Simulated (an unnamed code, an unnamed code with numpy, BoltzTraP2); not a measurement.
# Carriers in HfO2, part 2 of 2

Wanted: the gap, valleys, effective masses and constant-relaxation-time transport of HfO2.

unnamed code; DFT LDA, scalar-relativistic, plane waves, PAW.

So far, gap on the ground-state mesh (eV): step 2 (a first look on a coarse mesh) 3.50; step 7 (k-mesh 8×8×8, smearing width 0.01 eV, other band count) 3.50.

### 8. Transport from the interpolated bands (continued)

Rigid bands, constant relaxation time; rows that the mesh does not resolve are left out; x, y and z agree. Transport, by row, the first 40 of 48 rows:

```tsv
T (K)	doping (cm^-3, + holes)	mu - E_VBM (eV)	S x (uV/K)	sigma/tau x (1/(Ω m s))	kappa_e/tau x (W/(m K s))	S² sigma/tau x (W/(m K² s))	R_H, B along z (cm³/C)	Lorenz number (1e-8 V²/K²)	conductivity mass (m_e)	minority/majority carriers	mean S with tau ~ 1/DOS (uV/K)
300	-1.00e21	3.676	-71.4	2.90e19	2.02e14	1.47e11	-0.00609	2.33	0.973	2.20e-63	-27.4
300	-3.00e20	3.585	-118.3	9.34e18	6.35e13	1.31e11	-0.0204	2.26	0.905	2.40e-61	-67
300	-1.00e20	3.532	-187.9	3.21e18	2.00e13	1.13e11	-0.061	2.08	0.879	5.70e-60	-137.5
300	-3.00e19	3.491	-281.9	9.73e17	5.79e12	7.73e10	-0.203	1.98	0.869	9.20e-59	-229.9
300	-1.00e19	3.46	-373.6	3.26e17	1.91e12	4.54e10	-0.61	1.95	0.866	9.30e-58	-320.8
300	-3.00e18	3.428	-476.3	9.78e16	5.70e11	2.22e10	-2.03	1.94	0.865	1.10e-56	-423.2
300	-1.00e18	3.399	-570.7	3.26e16	1.90e11	1.06e10	-6.1	1.94	0.864	9.80e-56	-517.4
300	-1.00e17	3.339	-769	3.26e15	1.90e10	1.93e9	-61	1.94	0.864	9.80e-54	-715.7
300	1.00e17	0.1837	835	3.74e15	2.07e10	2.61e9	27.4	1.84	0.753	9.80e-54	789.7
300	1.00e18	0.1241	636.7	3.74e16	2.07e11	1.52e10	2.74	1.84	0.753	9.80e-56	591.4
300	3.00e18	0.0956	542.1	1.12e17	6.21e11	3.30e10	0.913	1.84	0.753	1.10e-56	496.9
300	1.00e19	0.0639	438.7	3.74e17	2.07e12	7.20e10	0.274	1.85	0.753	9.50e-58	393.9
300	3.00e19	0.0341	345	1.12e18	6.27e12	1.34e11	0.0911	1.86	0.752	1.00e-58	301.2
300	1.00e20	-0.0019	244.8	3.76e18	2.14e13	2.25e11	0.0272	1.9	0.749	7.50e-60	203.5
300	3.00e20	-0.0438	159.5	1.14e19	6.79e13	2.89e11	0.00904	1.99	0.745	4.90e-61	122.1
300	1.00e21	-0.1177	85.6	3.72e19	2.48e14	2.73e11	0.00275	2.22	0.757	8.50e-63	51.3
600	-1.00e21	3.655	-129.5	2.75e19	3.53e14	4.61e11	-0.00612	2.14	1.02	7.30e-32	-63.9
600	-3.00e20	3.551	-204.8	8.80e18	1.11e14	3.69e11	-0.0204	2.11	0.961	1.80e-30	-132.3
600	-1.00e20	3.479	-288.2	3.00e18	3.73e13	2.49e11	-0.0613	2.07	0.94	2.20e-29	-215.4
600	-3.00e19	3.411	-387.6	9.07e17	1.12e13	1.36e11	-0.204	2.05	0.932	2.70e-28	-314.8
600	-1.00e19	3.353	-481	3.03e17	3.72e12	7.01e10	-0.613	2.05	0.93	2.50e-27	-408.2
600	-3.00e18	3.29	-584.3	9.10e16	1.12e12	3.11e10	-2.04	2.04	0.929	2.80e-26	-511.5
600	-1.00e18	3.233	-678.8	3.03e16	3.72e11	1.40e10	-6.13	2.04	0.929	2.50e-25	-606
600	-1.00e17	3.114	-877.2	3.03e15	3.72e10	2.33e9	-61.3	2.04	0.929	2.50e-23	-804.4
600	1.00e17	0.4238	923.9	3.69e15	4.00e10	3.15e9	27.5	1.81	0.763	2.50e-23	875.3
600	1.00e18	0.3047	725.5	3.69e16	4.00e11	1.94e10	2.75	1.81	0.763	2.50e-25	676.9
600	3.00e18	0.2478	630.9	1.11e17	1.20e12	4.41e10	0.917	1.81	0.763	2.80e-26	582.3
600	1.00e19	0.1852	527.3	3.69e17	4.00e12	1.03e11	0.275	1.81	0.764	2.50e-27	478.8
600	3.00e19	0.1274	433	1.11e18	1.20e13	2.08e11	0.0917	1.81	0.764	2.80e-28	384.7
600	1.00e20	0.0619	330.7	3.69e18	4.04e13	4.03e11	0.0275	1.83	0.765	2.30e-29	283
600	3.00e20	-0.0043	239.9	1.10e19	1.23e14	6.34e11	0.0092	1.86	0.768	2.20e-30	194
600	1.00e21	-0.0971	149.4	3.60e19	4.21e14	8.02e11	0.00279	1.95	0.784	1.10e-31	109.5
900	-1.00e21	3.618	-177.2	2.52e19	4.51e14	7.92e11	-0.00626	1.99	1.12	3.80e-21	-99.5
900	-3.00e20	3.495	-264.5	8.02e18	1.42e14	5.61e11	-0.0208	1.97	1.05	6.20e-20	-182.9
900	-1.00e20	3.4	-353.2	2.72e18	4.82e13	3.40e11	-0.0624	1.96	1.03	6.30e-19	-270.8
900	-3.00e19	3.303	-454.8	8.23e17	1.45e13	1.70e11	-0.208	1.96	1.03	7.30e-18	-372.1
900	-1.00e19	3.217	-548.8	2.75e17	4.85e12	8.28e10	-0.624	1.96	1.02	6.70e-17	-466.1
900	-3.00e18	3.123	-652.3	8.25e16	1.45e12	3.51e10	-2.08	1.96	1.02	7.50e-16	-569.6
900	-1.00e18	3.038	-746.9	2.75e16	4.85e11	1.54e10	-6.24	1.96	1.02	6.70e-15	-664.2
900	-1.00e17	2.859	-945.3	2.75e15	4.85e10	2.46e9	-62.4	1.96	1.02	6.70e-13	-862.5
```

Mean of the diagonal. Table of Seebeck coefficient by p-type doping:

```tsv
p-type doping (cm^-3)	300 K (μV/K)	600 K (μV/K)	900 K (μV/K)
1.0e17	835	924	976
1.0e18	637	726	777
3.0e18	542	631	682
1.0e19	439	527	579
3.0e19	345	433	484
1.0e20	245	331	381
3.0e20	160	240	289
1.0e21	85.6	149	192
```

The density of states has structure finer than the step of the table below, so its rows give means over 0.25 eV, whole bins alone (the curve runs from -1.5 to 4.98 eV). Peaks (eV: height): -1.300: 5.56, 4.300: 7.14, 4.860: 3.50.

Density of states against energy, zero at the valence-band maximum; means over each step:

```tsv
energy (eV)	density of states (states/eV/cell)
-1.25	4.05
-1.00	2.57
-0.75	2.61
-0.50	0.938
-0.25	0.658
0.00	0.139
0.25	0
0.50	0
0.75	0
1.00	0
1.25	0
1.50	0
1.75	0
2.00	0
2.25	0
2.50	0
2.75	0
3.00	0
3.25	0
3.50	0.0660
3.75	0.534
4.00	1.80
4.25	5.80
4.50	2.57
4.75	2.87
```

Settings: bands on 20×20×20 points, 1607 star functions (5 a point), sums on 120×120×120; no shift of the gap.

The thermal density-of-states mass of electrons, 1.8 mₑ, agrees with 1.7 mₑ from the curvature and the valley count.

### 9. The same bands in BoltzTraP2

BoltzTraP2 reads the same dense bands, as an independent check.

This step: DFT LDA, scalar-relativistic, plane waves, PAW; rigid bands, constant relaxation time (BoltzTraP2 26.3.1).

Launch:

```bash
$ btp2 -vv -n 2 interpolate -m 10 -e -0.2 -E 0.2 boltztrap.boltztrap
$ btp2 -vv -n 2 integrate interpolation.bt2 300:801:250
```

The job ended after 8.3 s (2 threads of Arm Neoverse V2, shared host; peak memory 1.1 GiB).

Resolved: 1.6 or more steps of the interpolation mesh to the thermal or Fermi wavevector, and some 400 points in the thermal shell; interpolated between the rows of .condtens and .halltens to the stated doping; x, y and z agree. Transport, by row:

```tsv
T (K)	doping (cm^-3, + holes)	mu - E_VBM (eV)	S x (uV/K)	sigma/tau x (1/(Ω m s))	kappa_e/tau x (W/(m K s))	R_H xyz, B along z (cm³/C)	resolved by the mesh
300	-1.00e21	3.676	-71.6	2.91e19	2.02e14	-0.00606	yes
300	-3.00e20	3.585	-117.5	9.37e18	6.38e13	-0.0203	yes
300	-1.00e20	3.532	-188.7	3.23e18	1.98e13	-0.0607	yes
300	-3.00e19	3.491	-283.8	9.66e17	5.73e12	-0.205	yes
300	-1.00e19	3.459	-375.7	3.21e17	1.89e12	-0.62	yes
300	-1.00e18	3.398	-572.6	3.20e16	1.88e11	-6.23	yes
300	1.00e18	0.1242	636.5	3.74e16	2.05e11	2.76	yes
300	1.00e19	0.064	438.5	3.74e17	2.07e12	0.276	yes
300	3.00e19	0.0342	344.8	1.13e18	6.26e12	0.0918	yes
300	1.00e20	-0.0019	244.3	3.77e18	2.15e13	0.0274	yes
300	3.00e20	-0.0439	159.4	1.13e19	6.81e13	0.00912	yes
300	1.00e21	-0.1177	85.7	3.71e19	2.48e14	0.00276	yes
550	-1.00e21	3.659	-120.5	2.79e19	3.30e14	-0.0061	yes
550	-3.00e20	3.558	-192.8	8.93e18	1.04e14	-0.0204	yes
550	-1.00e20	3.49	-274.9	3.04e18	3.48e13	-0.0612	yes
550	-3.00e19	3.427	-374	9.19e17	1.04e13	-0.204	yes
550	-1.00e19	3.373	-467.3	3.07e17	3.45e12	-0.613	yes
550	-1.00e18	3.263	-665	3.07e16	3.43e11	-6.14	yes
550	1.00e18	0.2729	714.1	3.71e16	3.69e11	2.76	yes
550	1.00e19	0.1633	516	3.71e17	3.72e12	0.276	yes
550	3.00e19	0.1102	421.8	1.11e18	1.12e13	0.092	yes
550	1.00e20	0.0496	319.7	3.70e18	3.76e13	0.0276	yes
550	3.00e20	-0.0123	229.6	1.11e19	1.15e14	0.00921	yes
550	1.00e21	-0.1014	140.9	3.62e19	3.96e14	0.00279	yes
800	-1.00e21	3.632	-162	2.61e19	4.25e14	-0.00619	yes
800	-3.00e20	3.516	-246.4	8.32e18	1.34e14	-0.0206	yes
800	-1.00e20	3.429	-333.9	2.83e18	4.52e13	-0.0619	yes
800	-3.00e19	3.342	-435	8.54e17	1.36e13	-0.206	yes
800	-1.00e19	3.265	-528.9	2.85e17	4.54e12	-0.619	yes
800	-1.00e18	3.106	-726.9	2.86e16	4.53e11	-6.19	yes
800	1.00e18	0.4378	762.1	3.61e16	5.05e11	2.78	yes
800	1.00e19	0.2788	564	3.61e17	5.09e12	0.278	yes
800	3.00e19	0.2023	469.6	1.08e18	1.53e13	0.0926	yes
800	1.00e20	0.1164	366.8	3.60e18	5.11e13	0.0278	yes
800	3.00e20	0.0328	274.7	1.08e19	1.55e14	0.00928	yes
800	1.00e21	-0.0766	179.5	3.51e19	5.24e14	0.0028	yes
```

Where its mesh resolves the carriers it lies within 3 µV/K of the own sums, in the mean over directions.

### 10. Summary of results

```
gap                                                      : 3.505 eV, direct
valence-band maximum                                     : X
conduction-band minimum                                  : X
electron masses (mₑ)                                     : 0.709, 0.709, 1.18
electron valleys                                         : 3
hole masses (mₑ)                                         : 0.284, 3.15, 3.15
hole valleys                                             : 3
Seebeck coefficient at 300 K, n-type 1e19 cm⁻³ (x, y, z) : -374, -374, -374 µV/K
Seebeck coefficient at 300 K, p-type 1e19 cm⁻³ (x, y, z) : 439, 439, 439 µV/K
```

What this shows: HfO2 has a direct gap of 3.50 eV at this level, from X to X, with conductivity masses of 0.82 mₑ (from the curvature) for electrons and 0.72 mₑ for holes. The conduction valley is anisotropic: its heaviest mass is 1.7 times its lightest. A second conduction valley lies only 0.123 eV higher and fills at high doping or temperature. At 1e20 cm⁻³ and 300 K the power factor over τ is larger for holes, by a factor of 2.0; equal relaxation times are assumed, which favours heavy bands. BoltzTraP2 and the finer own interpolation differ by 0 µV/K in the median over 12 shared points, 2 at most. Between 1e17 and 1e18 cm⁻³ the Seebeck coefficient of holes falls by 198 µV/K, the (k/e) ln 10 = 198 µV/K a decade of a non-degenerate gas. Semilocal functionals usually give gaps that are too small, and light masses that are too light along with them. Spin–orbit coupling is left out, which can shift and split bands of the heavier elements. The cell is held at the given size, where this functional leaves a pressure of -16.5 GPa; gaps, masses and elastic constants belong to that cell. Heavy hole masses rest on level differences of a few meV, which the changing plane-wave count disturbs at this cutoff; they can be off by a quarter.

[Launcher and loader lines and one remark on files are left out of these logs.]

[Logs are printed without paths, hosts, clocks, repeated set-up lines and the standing remarks that a program may print on its own settings, such as how far it seeks lower states.]

[Hosts, paths, dates, database ids (printed as entryN), source tags and the programs' standing remarks are cut or masked in the printed files.]
